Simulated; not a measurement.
# Lattice dynamics of SiRh (Pm-3m)

Task: relax SiRh (Pm-3m), then find its harmonic phonons.

Method: DFT PBEsol, scalar-relativistic, plane waves, PAW; PAW set soft_1.

## Step 1: Starting point

It takes space group Pm-3m (No. 221, cubic). The conventional cell has a = 2.983 Å, b = 2.983 Å, c = 2.983 Å, α = 90.00°, β = 90.00°, γ = 90.00°. Si has 8 Rh at 2.58 Å nearest. Rh has 8 Si at 2.58 Å nearest. Farther neighbours are not listed.

## Step 2: Bringing the structure to rest

Harmonic phonons are second derivatives at a point where the forces vanish, and they are wanted at zero stress, so atoms and cell are relaxed first.

input.yaml reads:

```yaml
crystal:
  lattice:
    - [2.983008, 0.0, 0.0]
    - [0.0, 2.983008, 0.0]
    - [0.0, 0.0, 2.983008]
  atoms:
    - { symbol: Si, position: [0.5, 0.5, 0.5] }
    - { symbol: Rh, position: [0.0, 0.0, 0.0] }
kpoints:
  mp_grid: { grid: [14, 14, 14] }
hamiltonian:
  xc: pbesol
  pseudopotentials: { kind: paw, paw: { folder: soft_1 }, xc_functional: pbe }
scf:
  occupations: { method: gaussian, width: 0.1 }
output:
  forces: true
  stress: true
  eigenvalues: true
relax:
  adjacent_minimum: "off"
  f_tol: 0.005
  max_steps: 80
  cell: { stress_tol: 0.05 }
```

Command:

```bash
> dft run input.yaml --threads 4 --pin off --max-ram 10240MiB --backend cpu --events-out ev --progress --plain --runs-dir out
```

Numbers of over 12 decimals in the logs are rounded to 6 here.

Log:

```text
Engine: dft, aarch64-unknown-linux-gnu
Pseudopotentials: kind: paw
Pseudopotential: Si, paw, valence charge 4, recommended cutoff 420 eV (normal), soft_1/Si.paw
Pseudopotential: Rh, paw, valence charge 17, recommended cutoff 420 eV (normal), soft_1/Rh.paw
Functional definition: PBEsol
  exchange = pbesol_x
  correlation = pbesol_c
Crystal: 2 atoms, lattice volume = 26.544 Å³
Basis set: ecut = 420 eV, 485 PW (Γ), exchange–correlation on 40×40×40 points (8 copies of the dense FFT grid, shifted against one another)
Bands: 15, of which v1, the nominal top of the filled ones, is band 11 counted from 1 (10 counted from 0)
Symmetry: 48 space group operations
Space group: Pm-3m (ITA 221), of the structure as read, at distance tolerance 3.0e-5 Å
k-points: 120 of 2744
Non-local potential: Si, projectors of the file, l = 0: 2, l = 1: 2, l = 2: 1
Non-local potential: Rh, projectors of the file, l = 0: 3, l = 1: 2, l = 2: 2, l = 3: 1
PAW form: soft (Blöchl's): semilocal exchange-correlation on the pseudo side does not see the compensation charge
PAW frozen core: Si, regenerated for the run's functional, and the local potential with it (the file was generated under x = pbe(κ = 0.804, μ = 0.219515), c = pbe(β = 0.066725))
PAW frozen core: Rh, regenerated for the run's functional, and the local potential with it (the file was generated under x = pbe(κ = 0.804, μ = 0.219515), c = pbe(β = 0.066725))
PAW one-centre angular grid: Si, 110 points (default); XC on 64 Gauss nodes
PAW one-centre angular grid: Rh, 590 points (default); XC on 64 Gauss nodes
Initial density: superposition of atomic densities (chi_scale 0.1, normalization cell, long waves kept (reshape's long-wave potential 0.00 eV rms))
Initial wavefunctions: pseudopotential atomic-orbital guess
Functional: x = pbesol(κ = 0.804, μ = 0.123457), c = pbesol(β = 0.046)
SCF iter   1: F=—  HF=-6962.314626 eV  |F-HF|=—  |Δ(HF+E_count)|=         —  Δρ=1.14e-1  dr2=4.35e0  ethr=3.10e-3  ⟨swp⟩=4.7  Hψ=9241  notcnv=0
preconditioner: auto → none  [metal: Δε(μ)=0.009 eV  Ē_g=9.403 eV  σ=0.100 eV  W_gap=0.05  n_scr=6 (ndim 8)  ℏωp=26.0 eV  f_vac=0.000  D(μ)=3.35/eV (n_scr^D=56)  sad-step TF]
SCF iter   2: F=—  HF=-6961.801450 eV  |F-HF|=—  |Δ(HF+E_count)|=   5.13e-1  Δρ=6.86e-2  dr2=1.65e0  ethr=3.10e-3  ⟨swp⟩=2.8  Hψ=3673  notcnv=0  defer=22
SCF iter   3: F=—  HF=-6961.497557 eV  |F-HF|=—  |Δ(HF+E_count)|=   3.04e-1  Δρ=6.97e-3  dr2=1.92e-2  ethr=3.10e-3  ⟨swp⟩=2.0  Hψ=2833  notcnv=0  defer=22
SCF iter   4: F=—  HF=-6961.494851 eV  |F-HF|=—  |Δ(HF+E_count)|=   2.71e-3  Δρ=8.04e-4  dr2=1.26e-4  ethr=9.12e-5  ⟨swp⟩=1.0  Hψ=2756  notcnv=0  defer=22
SCF iter   5: F=—  HF=-6961.494843 eV  |F-HF|=—  |Δ(HF+E_count)|=   8.63e-6  Δρ=1.40e-4  dr2=3.09e-6  ethr=6.02e-7  ⟨swp⟩=1.9  Hψ=2270  notcnv=0  defer=22
SCF iter   6: F=—  HF=-6961.494770 eV  |F-HF|=—  |Δ(HF+E_count)|=   7.26e-5  Δρ=5.85e-6  dr2=6.04e-9  ethr=4.76e-10  ⟨swp⟩=6.6  Hψ=8242  notcnv=0
SCF iter   7: F=-6961.494770 eV  HF=-6961.494770 eV  |F-HF|=1.46e-11  |Δ(HF+E_count)|=  5.82e-10  Δρ=6.79e-7  dr2=4.94e-11  ethr=2.88e-11  ⟨swp⟩=1.4  Hψ=4984  notcnv=0
SCF 1 converged in 7 iterations: F = -6961.494770 eV  dr2 = 4.94e-11
  greatest PAW one-centre occupation: 0.999 electrons in one spin orbital (limit 2), on the Rh atom at site 1 (counted from 0), in its partial waves of l = 0
relax step   1: F+E_penalty+E_count = -6961.49477015 eV  Δ(F+E_penalty+E_count) = +0.000e0 eV  max|allowed force component| = 7.478e-31 eV/Å  Δτ_max = 0.0000 Å  P = -8.026 GPa  Ω = 26.544 Å³  (7 SCF iters, dr2 threshold 1.00e-7 eV, accepted)
Crystal: 2 atoms, lattice volume = 25.348 Å³
Initial density: handed on by an earlier stage of this run
Initial wavefunctions: those handed on with the density
iter 1 solved again at ethr=7.03e-5 eV; its pass at ethr=3.10e-3 eV (dr2=1.48e-2 eV) is discarded
SCF iter   1: F=—  HF=-6961.521194 eV  |F-HF|=—  |Δ(HF+E_count)|=         —  Δρ=5.88e-3  dr2=1.26e-2  ethr=7.03e-5  ⟨swp⟩=1.0  Hψ=11302  notcnv=0
preconditioner: auto → none  [metal: Δε(μ)=0.030 eV  Ē_g=9.966 eV  σ=0.100 eV  W_gap=0.17  n_scr=6 (ndim 8)  ℏωp=26.6 eV  f_vac=0.000  D(μ)=2.09/eV (n_scr^D=26)]
SCF iter   2: F=—  HF=-6961.519012 eV  |F-HF|=—  |Δ(HF+E_count)|=   2.18e-3  Δρ=2.10e-3  dr2=1.37e-3  ethr=5.98e-5  ⟨swp⟩=1.0  Hψ=1802  notcnv=0
SCF iter   3: F=—  HF=-6961.518749 eV  |F-HF|=—  |Δ(HF+E_count)|=   2.63e-4  Δρ=3.25e-4  dr2=2.98e-5  ethr=6.50e-6  ⟨swp⟩=1.6  Hψ=2007  notcnv=0
SCF iter   4: F=—  HF=-6961.518697 eV  |F-HF|=—  |Δ(HF+E_count)|=   5.19e-5  Δρ=4.36e-5  dr2=2.08e-7  ethr=1.42e-7  ⟨swp⟩=2.2  Hψ=2368  notcnv=0
iter 5 did not close the SCF: its close was put off for the readings that it lacked (scf_convergence_deferred on its scf_iter line)
SCF iter   5: F=-6961.518697 eV  HF=-6961.518697 eV  |F-HF|=1.88e-9  |Δ(HF+E_count)|=   6.26e-8  Δρ=2.93e-6  dr2=2.26e-9  ethr=9.91e-10  ⟨swp⟩=2.1  Hψ=2452  notcnv=0
SCF iter   6: F=-6961.518697 eV  HF=-6961.518697 eV  |F-HF|=4.00e-11  |Δ(HF+E_count)|=  3.34e-10  Δρ=4.28e-7  dr2=5.13e-11  ethr=1.08e-11  ⟨swp⟩=1.2  Hψ=5078  notcnv=0
SCF 2 converged in 6 iterations: F = -6961.518697 eV  dr2 = 5.13e-11
relax step   2: F+E_penalty+E_count = -6961.51869713 eV  Δ(F+E_penalty+E_count) = -2.393e-2 eV  max|allowed force component| = 3.040e-31 eV/Å  Δτ_max = 0.0000 Å  P = +2.262 GPa  Ω = 25.348 Å³  energy of the carried Pulay correction = +4.384e-4 eV  (6 SCF iters, dr2 threshold 2.00e-7 eV, accepted)
Crystal: 2 atoms, lattice volume = 25.602 Å³
iter 1 solved again at ethr=2.88e-6 eV; its pass at ethr=3.10e-3 eV (dr2=6.05e-4 eV) is discarded
SCF iter   1: F=—  HF=-6961.520408 eV  |F-HF|=—  |Δ(HF+E_count)|=         —  Δρ=1.35e-3  dr2=6.89e-4  ethr=2.88e-6  ⟨swp⟩=1.7  Hψ=10375  notcnv=0
preconditioner: auto → none  [metal: Δε(μ)=0.009 eV  Ē_g=9.909 eV  σ=0.100 eV  W_gap=0.05  n_scr=6 (ndim 8)  ℏωp=26.5 eV  f_vac=0.000  D(μ)=1.96/eV (n_scr^D=26)]
SCF iter   2: F=—  HF=-6961.520290 eV  |F-HF|=—  |Δ(HF+E_count)|=   1.18e-4  Δρ=4.69e-4  dr2=7.22e-5  ethr=2.88e-6  ⟨swp⟩=1.1  Hψ=1835  notcnv=0
SCF iter   3: F=—  HF=-6961.520222 eV  |F-HF|=—  |Δ(HF+E_count)|=   6.84e-5  Δρ=7.35e-5  dr2=1.56e-6  ethr=3.44e-7  ⟨swp⟩=1.5  Hψ=1963  notcnv=0
iter 4 did not close the SCF: its close was put off for the readings that it lacked (scf_convergence_deferred on its scf_iter line)
SCF iter   4: F=-6961.520221 eV  HF=-6961.520221 eV  |F-HF|=5.94e-9  |Δ(HF+E_count)|=   4.35e-8  Δρ=1.22e-5  dr2=1.94e-8  ethr=7.45e-9  ⟨swp⟩=2.2  Hψ=2360  notcnv=0
iter 5 did not close the SCF: its close was put off for the readings that it lacked (scf_convergence_deferred on its scf_iter line)
SCF iter   5: F=-6961.520221 eV  HF=-6961.520221 eV  |F-HF|=3.03e-10  |Δ(HF+E_count)|=   2.96e-9  Δρ=1.17e-6  dr2=3.34e-10  ethr=9.24e-11  ⟨swp⟩=2.3  Hψ=2545  notcnv=0
SCF iter   6: F=-6961.520221 eV  HF=-6961.520221 eV  |F-HF|=1.82e-12  |Δ(HF+E_count)|=  5.55e-11  Δρ=8.32e-8  dr2=5.93e-13  ethr=1.59e-12  ⟨swp⟩=1.0  Hψ=5169  notcnv=0
SCF 3 converged in 6 iterations: F = -6961.520221 eV  dr2 = 5.93e-13
relax step   3: F+E_penalty+E_count = -6961.52022148 eV  Δ(F+E_penalty+E_count) = -1.524e-3 eV  max|allowed force component| = 1.890e-31 eV/Å  Δτ_max = 0.0000 Å  P = -0.191 GPa  Ω = 25.602 Å³  energy of the carried Pulay correction = +3.437e-4 eV  (6 SCF iters, dr2 threshold 2.00e-7 eV, accepted)
[...]
relax step   4: F+E_penalty+E_count = -6961.52024102 eV  Δ(F+E_penalty+E_count) = -1.954e-5 eV  max|allowed force component| = 9.861e-32 eV/Å  Δτ_max = 0.0000 Å  P = -0.004 GPa  Ω = 25.582 Å³  energy of the carried Pulay correction = +3.511e-4 eV  (6 SCF iters, dr2 threshold 9.13e-8 eV, accepted)
Initial wavefunctions: pseudopotential atomic-orbital guess (no wavefunctions were taken with the density)
iter 1 solved again at ethr=2.13e-7 eV; its pass at ethr=3.10e-3 eV (dr2=4.46e-5 eV) is discarded
SCF iter   1: F=—  HF=-6961.519933 eV  |F-HF|=—  |Δ(HF+E_count)|=         —  Δρ=6.82e-5  dr2=1.83e-7  ethr=2.13e-7  ⟨swp⟩=3.0  Hψ=13953  notcnv=0
preconditioner: auto → none  [metal: Δε(μ)=0.007 eV  Ē_g=9.910 eV  σ=0.100 eV  W_gap=0.04  n_scr=6 (ndim 8)  ℏωp=26.5 eV  f_vac=0.000  D(μ)=1.98/eV (n_scr^D=26)]
SCF iter   2: F=—  HF=-6961.519878 eV  |F-HF|=—  |Δ(HF+E_count)|=   5.52e-5  Δρ=3.15e-5  dr2=3.06e-8  ethr=8.69e-10  ⟨swp⟩=2.0  Hψ=2934  notcnv=0
SCF iter   3: F=—  HF=-6961.519878 eV  |F-HF|=—  |Δ(HF+E_count)|=   4.95e-8  Δρ=6.40e-6  dr2=1.40e-9  ethr=1.46e-10  ⟨swp⟩=2.0  Hψ=3065  notcnv=0
SCF iter   4: F=—  HF=-6961.519878 eV  |F-HF|=—  |Δ(HF+E_count)|=   2.71e-9  Δρ=8.14e-7  dr2=1.01e-10  ethr=6.67e-12  ⟨swp⟩=2.0  Hψ=3070  notcnv=0
iter 5 did not close the SCF: its close was put off for the readings that it lacked (scf_convergence_deferred on its scf_iter line)
SCF iter   5: F=-6961.519878 eV  HF=-6961.519878 eV  |F-HF|=9.09e-13  |Δ(HF+E_count)|=  2.36e-11  Δρ=1.75e-8  dr2=2.70e-14  ethr=1.00e-12  ⟨swp⟩=1.0  Hψ=1801  notcnv=0
SCF iter   6: F=-6961.519878 eV  HF=-6961.519878 eV  |F-HF|=2.73e-12  |Δ(HF+E_count)|=  2.73e-12  Δρ=5.03e-9  dr2=3.93e-15  ethr=1.00e-12  ⟨swp⟩=3.1  Hψ=6131  notcnv=0
SCF 5 converged in 6 iterations: F = -6961.519878 eV  dr2 = 3.93e-15
relax step   5: F+E_penalty+E_count = -6961.51987813 eV  Δ(F+E_penalty+E_count) = +3.629e-4 eV  max|allowed force component| = 1.685e-31 eV/Å  Δτ_max = 0.0000 Å  P = +0.003 GPa  Ω = 25.582 Å³  stress off target by 3.23e-3 GPa  SCF on the basis re-selected at this cell (its energy is not comparable with the rows above)  (6 SCF iters)
basis re-selected at this cell: Δ(F+E_penalty+E_count) = +3.629e-4 eV, ΔP = +0.007 GPa vs the last step (what re-selecting the basis moved, of the pressure what is left beyond the Pulay correction that the steps carried, after the strain that the cell walked since its last selection, with what the two solves' SCF thresholds leave and, on support functions, any second-order correction that the steps lacked; it is no m [...]
SCF converged after 6 iterations
Free energy (F): -6961.519878 eV
Harris-Foulkes:  -6961.519878 eV  (|F-HF|=2.73e-12)
Internal energy: -6961.509953 eV  (E = F + TS)
E sigma→0 (E₀):  -6961.514916 eV
Entropy (-TS):   -0.009925 eV (-4.962 meV/atom)
Fermi energy:    18.760629 eV
--- Per-component energies (eV) ---
  E_band       = -106.701360
  E_kinetic    = 584.353419
  E_local      = -1962.845551  (includes V_loc(G=0)·N_el)
  E_nonlocal   = 323.043045
  E_hartree    = 772.466257
  E_xc         = -259.157566
  E_vxc        = -303.993301  (∫ρ·V_xc dr)
  E_paw        = -4038.634920  (= ΣΔE_a)
  E_vpaw       = -292.191400  (= ΣTr[D̂ρ^β])
  E_aug_tail   = -0.000090  (compensation charges beyond the density's cutoff)
  E_ewald      = -2381.042309
  E_core_change = 0.307761  (= ΣΔE_core)
  E_smearing   = -0.009925  (= −TS)
  E_closure    = 0.000000  (closes the sum)
  Σ components = -6961.519878   (vs F -6961.519878, Δ=0.00e0)
--- Forces (eV/Å), atoms counted from 1 ---
  atom   1  Si     0.00000000     0.00000000    -0.00000000
  atom   2  Rh    -0.00000000    -0.00000000    -0.00000000
  max |Σ_I F_I| component: 3.12e-31 eV/Å
--- Stress (GPa, compression-positive) ---
        0.003231      -0.000000      -0.000000
       -0.000000       0.003231      -0.000000
       -0.000000      -0.000000       0.003231
  P = ⅓ Tr σ = 0.0032 GPa (0.032 kbar)
--- Band table (eV; the first three rows and the last of 120) ---
  k-point 0: bands = [... 7 lower, 16.8007, 16.8007, 16.8007, 21.0176, 21.0176, 21.0176, 27.3623, 27.3623]
  k-point 1: bands = [... 7 lower, 16.6470, 16.6470, 16.8130, 20.5971, 21.2465, 21.2465, 27.1810, 27.6630]
  k-point 2: bands = [... 7 lower, 16.2749, 16.2749, 16.8478, 19.7117, 21.8462, 21.8462, 26.6948, 28.0556]
  k-point 119: bands = [... 7 lower, 15.3027, 18.2353, 18.2353, 20.9548, 20.9548, 20.9548, 23.7571, 23.7571]
--- Relaxed structure (4 steps of the walk, 4 accepted, 1 SCFs on fresh bases) ---
  F+E_penalty+E_count = -6961.51987813 eV   max|allowed force component| = 1.685e-31 eV/Å   (the final SCF, on the basis selected at the relaxed cell)
  cell:  # Å, volume = 25.5816 Å³
    - [2.946520, 0, 0]
    - [0, 2.946520, 0.0]
    - [0, 0, 2.946520]
  atoms:
    - { symbol: Si, position: [0.5, 0.5, 0.5] }
    - { symbol: Rh, position: [0, 0, 0] }
```

Run time: 3.9 s. Hardware: 4 threads of Arm Neoverse V1, shared host; peak memory 0.35 GiB; 14 s of CPU time.

The steps of the relaxation:

```
step  energy less that of the first step (eV)  largest force component (eV/Å)  pressure (GPa)  volume (Å³)
   1                                   0.0000                          0.0000           -8.03        26.54
   2                                  -0.0239                          0.0000            2.26        25.35
   3                                  -0.0255                          0.0000           -0.19        25.60
   4                                  -0.0255                          0.0000            0.00        25.58
  5*                                  -0.0251                          0.0000            0.00        25.58
```

Relaxation steps marked * repeat the geometry before them on a plane-wave basis chosen anew for their cell, so energy and pressure can jump there.

Forces are held to the 48 operations that the run works with; a distortion that breaks them can't arise in this run.

```
conventional cell, symmetrised  before  after  change
                         a (Å)   2.983  2.947  -1.2 %
                         b (Å)   2.983  2.947  -1.2 %
                         c (Å)   2.983  2.947  -1.2 %
              volume (Å³/atom)   13.27  12.79  -3.6 %
```

The relaxed structure:

```cif
data_structure
_symmetry_space_group_name_H-M 'P 1'
_symmetry_Int_Tables_number 1
_cell_length_a 2.9465
_cell_length_b 2.9465
_cell_length_c 2.9465
_cell_angle_alpha 90.000
_cell_angle_beta 90.000
_cell_angle_gamma 90.000
_cell_volume 25.58
loop_
_atom_site_label
_atom_site_type_symbol
_atom_site_fract_x
_atom_site_fract_y
_atom_site_fract_z
_atom_site_occupancy
Si1 Si 0.50000 0.50000 0.50000 1
Rh2 Rh 0.00000 0.00000 0.00000 1
```

This step gave:

- pressure: 0.003231 GPa
- volume per atom: 12.79 Å³
- gap on the k-mesh: 0 eV

In this step the volume went from 13.27 to 12.79 Å³/atom.

## Step 3: Tight relaxation

Phonons need a cell at rest on their own settings, so the relaxation is repeated with tight tolerances on forces and stress, using the mesh and the filling of the phonon run that follows.

input.yaml, the sections that differ from step 2:

```yaml
crystal:
  lattice:
    - [2.9465197698, 0.0, 0.0]
    - [0.0, 2.9465197698, 0.0]
    - [0.0, 0.0, 2.9465197698]
  atoms:
    - { symbol: Si, position: [0.5, 0.5, 0.5] }
    - { symbol: Rh, position: [0.0, 0.0, 0.0] }
kpoints:
  mp_grid: { grid: [16, 16, 16] }
scf:
  occupations: { method: methfessel_paxton, width: 0.2 }
relax:
  adjacent_minimum: "off"
  f_tol: 0.001
  max_steps: 60
  cell: { stress_tol: 0.01 }
# hamiltonian, output: as in step 2
```

Log:

```text
[...]
Crystal: 2 atoms, lattice volume = 25.582 Å³
Basis set: ecut = 420 eV, 485 PW (Γ), exchange–correlation on 40×40×40 points (8 copies of the dense FFT grid, shifted against one another)
Bands: 15, of which v1, the nominal top of the filled ones, is band 11 counted from 1 (10 counted from 0)
Symmetry: 48 space group operations
[...]
k-points: 165 of 4096
[...]
k-point 164: bands = [... 7 lower, 15.2856, 18.2197, 18.2197, 20.9382, 20.9382, 20.9382, 23.7370, 23.7370]
--- Relaxed structure (3 steps of the walk, 3 accepted, 1 SCFs on fresh bases) ---
[...]
cell:  # Å, volume = 25.6007 Å³
    - [2.947251, 0, 0]
    - [0, 2.947251, 0]
    - [0, 0, 2.947251]
  atoms:
    - { symbol: Si, position: [0.500000, 0.500000, 0.500000] }
    - { symbol: Rh, position: [0, 0, 0] }
[key lines of the parts left out:]
SCF converged after 5 iterations
Free energy (F): -6961.514158 eV
Fermi energy:    18.749871 eV
P = ⅓ Tr σ = -0.0005 GPa (-0.005 kbar)
```

Elapsed: 3.9 s, on 4 threads; peak memory 0.36 GiB.

Little changed from the start: no atom moved by 0.005 Å and no cell edge by 0.1 %.

This step gave:

```
pressure        : -4.50e-4 GPa
volume per atom : 12.80 Å³
```

The forces vanish by symmetry and the pressure is 0.000 GPa, within the tolerances set. The cell now holds 12.80 Å³/atom.

## Step 4: Zone-centre response

The zone centre comes first: it holds the modes that light can see, as far as symmetry allows. No field response is asked, since the mesh shows no gap.

input.yaml, the sections that differ from step 3:

```yaml
crystal:
  lattice:
    - [2.9472507572, 0.0, 0.0]
    - [0.0, 2.9472507572, 0.0]
    - [0.0, 0.0, 2.9472507572]
  atoms:
    - { symbol: Si, position: [0.5, 0.5, 0.5] }
    - { symbol: Rh, position: [0.0, 0.0, 0.0] }
output:
  eigenvalues: true
phonons:
  method: dfpt
# kpoints, hamiltonian, scf: as in step 3
# relax: removed
```

Log:

```text
[...]
Crystal: 2 atoms, lattice volume = 25.601 Å³
Basis set: ecut = 420 eV, 485 PW (Γ), exchange–correlation on 40×40×40 points (8 copies of the dense FFT grid, shifted against one another)
Bands: 15, of which v1, the nominal top of the filled ones, is band 11 counted from 1 (10 counted from 0)
Symmetry: 48 space group operations
k-points: 405 of 4096 (irreducible under 8 space group operations, time reversal used)
[...]
SCF iter   1: F=—  HF=-6962.338293 eV  |F-HF|=—  |Δ(HF+E_count)|=         —  Δρ=1.16e-1  dr2=4.27e0  ethr=3.10e-3  ⟨swp⟩=4.5  Hψ=30663  notcnv=0
[...]
SCF iter   8: F=-6961.514158 eV  HF=-6961.514158 eV  |F-HF|=9.09e-13  |Δ(HF+E_count)|=  5.00e-11  S|Δr|=    0.00e0  Δρ=1.19e-7  dr2=1.80e-12  ethr=1.00e-12  ⟨swp⟩=5.5  Hψ=24277  notcnv=0
SCF 1 converged in 8 iterations: F = -6961.514158 eV  dr2 = 1.80e-12
[...]
DFPT response loops at Γ: preconditioner auto → Kerker (q_TF=auto, 2.640 Å⁻¹) (partly filled bands, converged f_vac=0.000); β = 1.00, the filter's whole step (`scf.mixing.beta` (0.50) is not read by the response loops under this deck's `scf.mixing.preconditioner`; to damp them name `kerker` or `kerker_dos`, under which they read `scf.mixing.beta`, and type it under 1.00, their step now; both keys bind the ground state too); Broyden in place of MSR1
SCF converged after 8 iterations
[...]
Free energy (F): -6961.514158 eV
[...]
Internal energy: -6961.510690 eV  (E = F + TS)
E sigma→0 (E₀):  -6961.513291 eV
Entropy (-TS):   -0.003468 eV (-1.734 meV/atom)
Fermi energy:    18.749871 eV
[...]
--- Band table (eV; the first three rows and the last of 405) ---
  k-point 0: bands = [... 7 lower, 16.7864, 16.7864, 16.7864, 21.0005, 21.0005, 21.0005, 27.3440, 27.3440]
  k-point 1: bands = [... 7 lower, 16.6671, 16.6671, 16.7958, 20.6709, 21.1773, 21.1773, 27.2044, 27.5867]
  k-point 2: bands = [... 7 lower, 16.3658, 16.3658, 16.8230, 19.9262, 21.6525, 21.6525, 26.8207, 27.9554]
  k-point 404: bands = [... 7 lower, 15.2856, 18.2197, 18.2197, 20.9382, 20.9382, 20.9382, 23.7370, 23.7370]
--- Phonons (Γ-DFPT): 2 representative perturbations + reference, on 405 of 4096 k-points (Σ response iterations 7) ---
  k mesh reduced under 8 symmetry operations, with k and −k counted as one. Each operation leaves every solved perturbation unchanged. A smaller set is not used because it would not reduce the number of displacements times k-points to solve
  ASR residual: 4.727e-5 → 0.000e0 eV/Å²; symmetrization residual: 5.549e-7 eV/Å²
  ASR residual per site (eV/Å²): 4.73e-5 1.70e-5
  Γ frequencies (cm⁻¹): 0.00 0.00 0.00 195.30 195.30 195.30
  non-analytic LO–TO correction: not included (Born effective charges unavailable; polar crystals: no LO–TO splitting at Γ)
```

It took 10 s on 4 threads; peak memory 0.67 GiB.

This step gave:

```yaml
sum_rule_residual_before_enforcement: 4.73e-5 eV/Å²
point_group: m-3m
highest_optical_mode_at_the_zone_centre_no_lo_to_term: 195.3 cm⁻¹
lowest_optical_zone_centre_mode: 195.3 cm⁻¹
```

Patterns of degenerate modes are one choice out of their space. The modes at Γ (shares of kinetic energy by element, %):

```
mode  frequency (cm⁻¹)  symmetry  Si %  Rh %
   1               0.0  acoustic    21    79
   2               0.0  acoustic    21    79
   3               0.0  acoustic    21    79
   4             195.3       T1u    79    21
   5             195.3       T1u    79    21
   6             195.3       T1u    79    21
```

Displacements in mode 6 (195.3 cm⁻¹), the largest set to 1:
```
Si1  0.00  0.00  1.00
Rh2  0.00  0.00 -0.27
```

Before it was imposed, the acoustic sum rule was missed by 4.7e-5 eV/Å². Small misses are needed for a sound result but don't prove that mesh and cutoff are converged. The lowest optical mode is real, 195 cm⁻¹.

[end of part 1 of 2]

[Logs are printed without paths, hosts, clocks, repeated set-up lines and the standing remarks that a program may print on its own settings, such as how far it seeks lower states.]

[Hosts, paths, dates, database ids (printed as entryN), source tags and the programs' standing remarks are cut or masked in the printed files.]
